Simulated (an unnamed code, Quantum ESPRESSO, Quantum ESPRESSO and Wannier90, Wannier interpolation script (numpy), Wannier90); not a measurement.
# AgPd: intrinsic spin Hall effect

How well does AgPd turn a charge current into a spin current?

Calculated with Quantum ESPRESSO and Wannier90; PBE, plane waves, spinors with spin–orbit coupling; Wannier interpolation.

In doubt: a PseudoDojo file used here is known to give poor structures and forces, which bears on pressures, cells, forces and phonons.

## 1. Starting point

It takes space group R-3m (No. 166, trigonal). The conventional cell has a = 2.824 Å, b = 2.824 Å, c = 13.903 Å, α = 90.00°, β = 90.00°, γ = 120.00°. Nearest to Ag lie 6 Ag at 2.82 Å and 6 Pd at 2.83 Å. Nearest to Pd lie 6 Pd at 2.82 Å and 6 Ag at 2.83 Å. Farther neighbours are not listed.

The cell is taken from the Materials Project. The cell comes from a database of computed structures and need not be a phase that has been made.

## 2. Self-consistent run

A spin Hall current needs spin–orbit coupling here, so the states are spinors from the start. The run fixes the density and the energy scale for the windows of the Wannier step.

Contents of scf.in:

```
&control
  calculation = 'scf', prefix = 'w', outdir = './tmp', pseudo_dir = './pseudo'
/
&system
  ibrav = 0, nat = 2, ntyp = 2
  ecutwfc = 70
  occupations = 'smearing', smearing = 'fd', degauss = 0.003675
  nbnd = 55
  noncolin = .true., lspinorb = .true.
/
&electrons
  conv_thr = 1e-09, mixing_beta = 0.4, mixing_mode = 'plain', electron_maxstep = 100
/
CELL_PARAMETERS angstrom
 1.41194282 0.81518556 4.63435533
 -1.41194282 0.81518556 4.63435533
 0.00000000 -1.63037113 4.63435533
ATOMIC_SPECIES
 Ag 1.0 Ag.upf
 Pd 1.0 Pd.upf
ATOMIC_POSITIONS crystal
 Ag 0.00000000 0.00000000 0.00000000
 Pd 0.50000000 0.50000000 0.50000000
K_POINTS automatic
 9 9 9 0 0 0
```

Command:

```sh
$ OMP_NUM_THREADS=1 mpirun -n 4 pw.x -nk 4 -in scf.in > scf.out
```

Log:

```text
[excerpt: banner, timings and solver notes left out]
Program PWSCF v.7.5 starts
     bravais-lattice index     =            0
     lattice parameter (alat)  =       9.2838  a.u.
     unit-cell volume          =     215.9786 (a.u.)^3
     number of atoms/cell      =            2
     number of atomic types    =            2
     number of electrons       =        37.00
     number of Kohn-Sham states=           55
     kinetic-energy cutoff     =      70.0000  Ry
     charge density cutoff     =     280.0000  Ry
     scf convergence threshold =      1.0E-09
     mixing beta               =       0.4000
     number of iterations used =            8  plain     mixing
     Exchange-correlation= PBE
                           (   1   4   3   4   0   0   0)
     Non magnetic calculation with spin-orbit
     celldm(1)=   9.283799  celldm(2)=   0.000000  celldm(3)=   0.000000
     celldm(4)=   0.000000  celldm(5)=   0.000000  celldm(6)=   0.000000
     crystal axes: (cart. coord. in units of alat)
               a(1) = (   0.287402   0.165932   0.943327 )
               a(2) = (  -0.287402   0.165932   0.943327 )
               a(3) = (   0.000000  -0.331864   0.943327 )
     reciprocal axes: (cart. coord. in units 2 pi/alat)
               b(1) = (  1.739722  1.004429  0.353359 )
               b(2) = ( -1.739722  1.004429  0.353359 )
               b(3) = (  0.000000 -2.008858  0.353359 )
     PseudoPot. # 1 for Ag read from file:
     ./pseudo/Ag.upf
     Pseudo is Norm-conserving + core correction, Zval = 19.0
     Generated using ONCVPSP code by D. R. Hamann
     PseudoPot. # 2 for Pd read from file:
     ./pseudo/Pd.upf
     Pseudo is Norm-conserving + core correction, Zval = 18.0
     Generated using ONCVPSP code by D. R. Hamann
     atomic species   valence    mass     pseudopotential
     Ag               19.00     1.00000     Ag( 1.00)
     Pd               18.00     1.00000     Pd( 1.00)
     12 Sym. Ops., with inversion, found
   Cartesian axes
     site n.     atom                  positions (alat units)
         1        Ag     tau(   1) = (   0.0000000   0.0000000   0.0000000  )
         2        Pd     tau(   2) = (   0.0000000  -0.0000000   1.4149911  )
     number of k points=    85  Fermi-Dirac smearing, width (Ry)=  0.0037
                       cart. coord. in units 2pi/alat
        k(    1) = (   0.0000000   0.0000000   0.0000000), wk =   0.0013717
        k(    2) = (   0.0000000  -0.2232064   0.0392621), wk =   0.0082305
[... cut ...]
   -35.3070 -35.3070 -34.3966 -34.3966 -29.9491 -29.9491 -29.9012 -29.9012
    12.6824  12.6824  13.0999  13.0999  13.5773  13.5773  13.8683  13.8683
    14.4839  14.4839  14.7334  14.7334  14.8693  14.8693  15.7594  15.7594
    16.7358  16.7358  16.8694  16.8694  17.3078  17.3078  17.7890  17.7890
    30.5640  30.5640  31.4629  31.4629  32.4821  32.4821  34.1885  34.1885
    34.7449  34.7449  37.1420  37.1420  37.7850  37.7850  40.3103
          k =-0.0000 0.0000 0.4711 (  2136 PWs)   bands (ev):
   -73.4335 -73.4335 -65.5975 -65.5975 -40.4069 -40.4069 -35.3156 -35.3156
   -35.2743 -35.2743 -34.3678 -34.3678 -29.9090 -29.9090 -29.8606 -29.8606
    11.8852  11.8852  12.8942  12.8942  13.5856  13.5856  14.0600  14.0600
    14.1204  14.1204  14.9165  14.9165  15.1160  15.1160  15.4467  15.4467
    15.6941  15.6941  16.0782  16.0782  17.1573  17.1573  17.3630  17.3630
    29.9412  29.9412  32.0942  32.0942  35.7170  35.7170  36.0813  36.0813
    39.4976  39.4976  39.8866  39.8866  39.9071  39.9071  40.0927
          k =-0.0000 1.7857 0.1570 (  2126 PWs)   bands (ev):
   -73.4315 -73.4315 -65.5944 -65.5944 -40.4126 -40.4126 -35.3193 -35.3193
   -35.2871 -35.2871 -34.3759 -34.3759 -29.9141 -29.9141 -29.8785 -29.8785
    12.2326  12.2326  13.1698  13.1698  13.5660  13.5660  13.9404  13.9404
    14.1301  14.1301  14.5485  14.5485  14.9644  14.9644  15.6790  15.6790
    16.0301  16.0301  16.1912  16.1912  17.2105  17.2105  17.4671  17.4671
    30.8723  30.8723  31.6664  31.6664  34.4675  34.4675  35.9246  35.9246
    36.9950  36.9950  38.1275  38.1275  39.3602  39.3602  40.6540
     the Fermi energy is    18.1559 ev
!    total energy              =    -580.97298849 Ry
     estimated scf accuracy    <          4.8E-10 Ry
     smearing contrib. (-TS)   =      -0.00051956 Ry
     internal energy E=F+TS    =    -580.97246894 Ry
     The total energy is F=E-TS. E is the sum of the following terms:
     one-electron contribution =    -200.21337874 Ry
     hartree contribution      =     123.22984374 Ry
     xc contribution           =     -88.71211921 Ry
     ewald contribution        =    -415.27681472 Ry
     convergence has been achieved in  10 iterations
     XML data file, charge density, pseudopotentials, collected wavefunctions
     Called by init_run:
     Called by electrons:
     Called by c_bands:
     Called by *egterg:
     Called by h_psi:
                                        0.00s GPU  (     760 calls)
     General routines
     Parallel routines
=------------------------------------------------------------------------------=
   JOB DONE.
=------------------------------------------------------------------------------=
=------------------------------------------------------------------------------=
   JOB DONE.
=------------------------------------------------------------------------------=
```

Wall time 3.5 min (4 MPI ranks of Arm Neoverse V1, shared host); 14 min of CPU time.

This step gave:

```
Fermi energy : 18.16 eV
```

The run, held to time reversal, converged; its Fermi energy lies at 18.16 eV on this program's zero.

## 3. Reference path

A path that lies mostly off the mesh serves as the test of the interpolation.

Contents of bands.in:

```
&control
  calculation = 'bands', prefix = 'w', outdir = './tmp', pseudo_dir = './pseudo', verbosity = 'low'
/
&system
  ibrav = 0, nat = 2, ntyp = 2
  ecutwfc = 70
  occupations = 'smearing', smearing = 'fd', degauss = 0.003675
  nbnd = 55
  noncolin = .true., lspinorb = .true.
/
&electrons
  conv_thr = 1e-09, mixing_beta = 0.4, mixing_mode = 'plain', electron_maxstep = 100, diago_full_acc = .true.
/
CELL_PARAMETERS angstrom
 1.41194282 0.81518556 4.63435533
 -1.41194282 0.81518556 4.63435533
 0.00000000 -1.63037113 4.63435533
ATOMIC_SPECIES
 Ag 1.0 Ag.upf
 Pd 1.0 Pd.upf
ATOMIC_POSITIONS crystal
 Ag 0.00000000 0.00000000 0.00000000
 Pd 0.50000000 0.50000000 0.50000000
K_POINTS crystal_b
6
 0.00000000 0.00000000 0.00000000 10
 0.50000000 0.50000000 0.50000000 10
 0.81270600 0.18729400 0.50000000 10
 0.50000000 -0.18729400 0.18729400 10
 0.50000000 0.00000000 -0.00000000 10
 0.00000000 0.00000000 0.00000000 10
```

Command:

```sh
$ OMP_NUM_THREADS=1 mpirun -n 4 pw.x -nk 4 -in bands.in > bands.out
```

Log:

```text
[excerpt: banner, timings and solver notes left out]
[banner, memory and clock lines left out]
     bravais-lattice index     =            0
     lattice parameter (alat)  =       9.2838  a.u.
     unit-cell volume          =     215.9786 (a.u.)^3
     number of atoms/cell      =            2
     number of atomic types    =            2
     number of electrons       =        37.00
     number of Kohn-Sham states=           55
     kinetic-energy cutoff     =      70.0000  Ry
     charge density cutoff     =     280.0000  Ry
     Exchange-correlation= PBE
[...]
-73.4336 -73.4336 -65.5971 -65.5971 -40.4074 -40.4074 -35.3194 -35.3194
   -35.2745 -35.2745 -34.3646 -34.3646 -29.9059 -29.9059 -29.8602 -29.8602
    10.8901  10.8901  12.3816  12.3816  13.5149  13.5149  13.9654  13.9654
    14.5046  14.5046  14.7141  14.7141  14.9403  14.9403  16.0419  16.0419
    16.3269  16.3269  17.4459  17.4459  17.6568  17.6568  18.5986  18.5986
    23.7105  23.7105  34.4369  34.4369  35.1814  35.1814  37.6438  37.6438
    38.1345  38.1345  39.0506  39.0506  39.3629  39.3629  39.4729
     XML data file, pseudopotentials, collected wavefunctions
                                        0.00s GPU  (     497 calls)
                                        0.00s GPU  (     497 calls)
```

Elapsed: 73 s, on 4 MPI ranks; 4.8 min of CPU time.

## 4. Non-self-consistent run

This interface needs every point of a uniform mesh, without symmetry, and many empty states for the outer window.

Contents of nscf.in:

```
&control
  calculation = 'nscf', prefix = 'w', outdir = './tmp', pseudo_dir = './pseudo', verbosity = 'low'
/
&system
  ibrav = 0, nat = 2, ntyp = 2
  ecutwfc = 70
  occupations = 'smearing', smearing = 'fd', degauss = 0.003675
  nbnd = 90
  noncolin = .true., lspinorb = .true.
  nosym = .true., noinv = .true.
/
&electrons
  conv_thr = 1e-09, mixing_beta = 0.4, mixing_mode = 'plain', electron_maxstep = 100, diago_full_acc = .true.
/
CELL_PARAMETERS angstrom
 1.41194282 0.81518556 4.63435533
 -1.41194282 0.81518556 4.63435533
 0.00000000 -1.63037113 4.63435533
ATOMIC_SPECIES
 Ag 1.0 Ag.upf
 Pd 1.0 Pd.upf
ATOMIC_POSITIONS crystal
 Ag 0.00000000 0.00000000 0.00000000
 Pd 0.50000000 0.50000000 0.50000000
K_POINTS crystal
216
 0.0000000000 0.0000000000 0.0000000000 0.00462963
 0.0000000000 0.0000000000 0.1666666667 0.00462963
 0.0000000000 0.0000000000 0.3333333333 0.00462963
 ... (the rest of the uniform mesh)
```

Command:

```sh
$ OMP_NUM_THREADS=1 mpirun -n 4 pw.x -nk 4 -in nscf.in > nscf.out
```

Log:

```text
[excerpt: banner, timings and solver notes left out]
[banner, memory and clock lines left out]
     bravais-lattice index     =            0
     lattice parameter (alat)  =       9.2838  a.u.
     unit-cell volume          =     215.9786 (a.u.)^3
     number of atoms/cell      =            2
     number of atomic types    =            2
     number of electrons       =        37.00
     number of Kohn-Sham states=           90
     kinetic-energy cutoff     =      70.0000  Ry
     charge density cutoff     =     280.0000  Ry
[...]
Dense  grid:    17153 G-vectors     FFT dimensions: (  50,  50,  50)
     The potential is recalculated from file :
     ./tmp/w.save/charge-density
     Starting wfcs are   38 randomized atomic wfcs +   52 random wfcs
     Band Structure Calculation
     End of band structure calculation
     Number of k-points >= 100: set verbosity='high' to print the bands.
     the Fermi energy is    18.0825 ev
     (compare with:    18.1559 eV, computed in scf)
     XML data file, pseudopotentials, collected wavefunctions
                                        0.00s GPU  (    1864 calls)
                                        0.00s GPU  (    1864 calls)
```

It took 9.5 min on 4 MPI ranks.

## 5. The interface to Wannier90

Overlaps between neighbouring points give spreads and the position operator; the spin matrices serve the spin current.

Contents of pw2wan.in:

```
&inputpp
  outdir = './tmp', prefix = 'w', seedname = 'w'
  write_mmn = .true., write_amn = .true., write_spn = .true., spn_formatted = .true.
/
```

Command:

```sh
$ OMP_NUM_THREADS=1 mpirun -n 4 pw2wannier90.x -in pw2wan.in > pw2wannier90.out
```

Log:

```text
[excerpt: banner, timings and solver notes left out]
[banner, memory and clock lines left out]
     Reading nscf_save data
     ./tmp/w.save/
     IMPORTANT: XC functional enforced from input :
     Exchange-correlation= PBE
                           (   1   4   3   4   0   0   0)
     Any further DFT definition will be discarded
     Please, verify this is what you really want
     Reading collected, re-writing distributed wavefunctions
      Spin CASE ( non-collinear )
  Wannier mode is: standalone
  -----------------
  *** Reading nnkp
  -----------------
[...]
0.000000    0.000000    0.000000  1  1  1    1.000000
[... cut ...]
  *** Compute  A projections
  Number of local k points =      216
  AMN calculated
  ---------------
  *** Compute  M
  ---------------
  Number of local k points =      216
  MMN calculated
  ------------------
  *** Compute  Spin
  ------------------
  Number of local k points =      216
  SPIN calculated
  *** Orbital terms are not computed
  *** SHC terms are not computed
  ----------------
  *** Write bands
  ----------------
  *** Plot info is not printed
  *** Parity info is not printed
  ------------
  *** Stop pp
  ------------
     Internal routines:
     Internal routines:
```

It took 1.8 min on 4 MPI ranks; 7.3 min of CPU time.

## 6. Wannier90

The subspace is chosen for smoothness across the zone with the frozen states kept; with no localisation steps the functions are the projections of the trial orbitals on that subspace.

Contents of w.win:

```
num_wann = 36
num_bands = 74
exclude_bands = 1-16
dis_win_max = 59.86
dis_froz_max = 21.16
dis_num_iter = 100
dis_conv_tol = 1e-7
dis_mix_ratio = 0.8
num_iter = 0
conv_tol = 1e-6
conv_window = 4
num_print_cycles = 50
guiding_centres = true
spinors = true
spn_formatted = true
write_u_matrices = true
begin projections
f=0.000000,0.000000,0.000000:s;p;d
f=0.500000,0.500000,0.500000:s;p;d
end projections
begin unit_cell_cart
ang
 1.41194282 0.81518556 4.63435533
 -1.41194282 0.81518556 4.63435533
 0.00000000 -1.63037113 4.63435533
end unit_cell_cart
begin atoms_frac
Ag 0.00000000 0.00000000 0.00000000
Pd 0.50000000 0.50000000 0.50000000
end atoms_frac
mp_grid = 6 6 6
begin kpoints
 0.0000000000 0.0000000000 0.0000000000
 0.0000000000 0.0000000000 0.1666666667
 0.0000000000 0.0000000000 0.3333333333
 ... (the rest of the uniform mesh)
end kpoints
```

Command:

```sh
$ OMP_NUM_THREADS=1 mpirun -n 4 wannier90.x w > wannier90.out
```

Log:

```text
[excerpt: banners, tables of k-points and intermediate centres left out]
                                    SYSTEM
                                    ------
                              Lattice Vectors (Ang)
                    a_1     1.411943   0.815186   4.634355
                    a_2    -1.411943   0.815186   4.634355
                    a_3     0.000000  -1.630371   4.634355
                   Unit Cell Volume:      32.00473  (Ang^3)
                        Reciprocal-Space Vectors (Ang^-1)
                    b_1     2.225014   1.284612   0.451928
                    b_2    -2.225014   1.284612   0.451928
                    b_3    -0.000000  -2.569225   0.451928
 *----------------------------------------------------------------------------*
 |   Site       Fractional Coordinate          Cartesian Coordinate (Ang)     |
 +----------------------------------------------------------------------------+
 | ag   1   0.00000   0.00000   0.00000   |    0.00000   0.00000   0.00000    |
 | pd   1   0.50000   0.50000   0.50000   |    0.00000  -0.00000   6.95153    |
 *----------------------------------------------------------------------------*
                                ------------
                                K-POINT GRID
[... cut ...]
  WF centre and spread   18  ( -0.000000,  0.000000,  0.000000 )     0.65647127
  WF centre and spread   19  ( -0.000000,  0.000000,  6.951533 )     2.00484502
  WF centre and spread   20  (  0.000000, -0.000000,  6.951533 )     2.00484502
  WF centre and spread   21  ( -0.000000, -0.000000,  6.951533 )     2.14123903
  WF centre and spread   22  (  0.000000,  0.000000,  6.951533 )     2.14123903
  WF centre and spread   23  ( -0.000000,  0.000000,  6.951533 )     2.06295204
  WF centre and spread   24  ( -0.000000,  0.000000,  6.951533 )     2.06295204
  WF centre and spread   25  (  0.000000,  0.000000,  6.951533 )     2.06295241
  WF centre and spread   26  ( -0.000000, -0.000000,  6.951533 )     2.06295241
  WF centre and spread   27  (  0.000000,  0.000000,  6.951533 )     0.72443613
  WF centre and spread   28  ( -0.000000, -0.000000,  6.951533 )     0.72443613
  WF centre and spread   29  (  0.000000,  0.000000,  6.951533 )     0.73555447
  WF centre and spread   30  (  0.000000,  0.000000,  6.951533 )     0.73555447
  WF centre and spread   31  (  0.000000, -0.000000,  6.951533 )     0.73555447
  WF centre and spread   32  (  0.000000, -0.000000,  6.951533 )     0.73555447
  WF centre and spread   33  (  0.000000,  0.000000,  6.951533 )     0.71387038
  WF centre and spread   34  ( -0.000000, -0.000000,  6.951533 )     0.71387038
  WF centre and spread   35  (  0.000000,  0.000000,  6.951533 )     0.71387038
  WF centre and spread   36  (  0.000000, -0.000000,  6.951533 )     0.71387038
  Sum of centres and spreads ( -0.000000,  0.000000,125.127594 )    45.78618443
         Spreads (Ang^2)       Omega I      =    26.083304316
        ================       Omega D      =     0.000136428
                               Omega OD     =    19.702743338
    Final Spread (Ang^2)       Omega Total  =    45.786184082
 Writing checkpoint file w.chk... done
 *---------------------------------------------------------------------------*
 |                               PLOTTING                                    |
 *---------------------------------------------------------------------------*
 *===========================================================================*
 *===========================================================================*
 All done: wannier90 exiting
```

Wannier90's subspace iteration was stopped at its cap, which is common practice; the check of the interpolation is the first test of the model.

Read from the output:

```
gauge-invariant spread : 26.08 Å²
diagonal spread        : 1.36e-4 Å²
off-diagonal spread    : 19.70 Å²
total spread           : 45.79 Å²
```

(Continued in part 2 of 2.)

[Logs and program files are shortened in this print: banners, set-up blocks, solver, clock and traceback lines can be left out without a mark of their own.]

[Logs are printed without paths, hosts, clocks, repeated set-up lines and the standing remarks that a program may print on its own settings, such as how far it seeks lower states.]

[Hosts, paths, dates, database ids (printed as entryN), source tags and the programs' standing remarks are cut or masked in the printed files.]

[Where a cell is said to come from a database of computed structures, the database is the Materials Project.]

[Lattice constants of own cells that a recipe calls measured were typed without a cited source.]
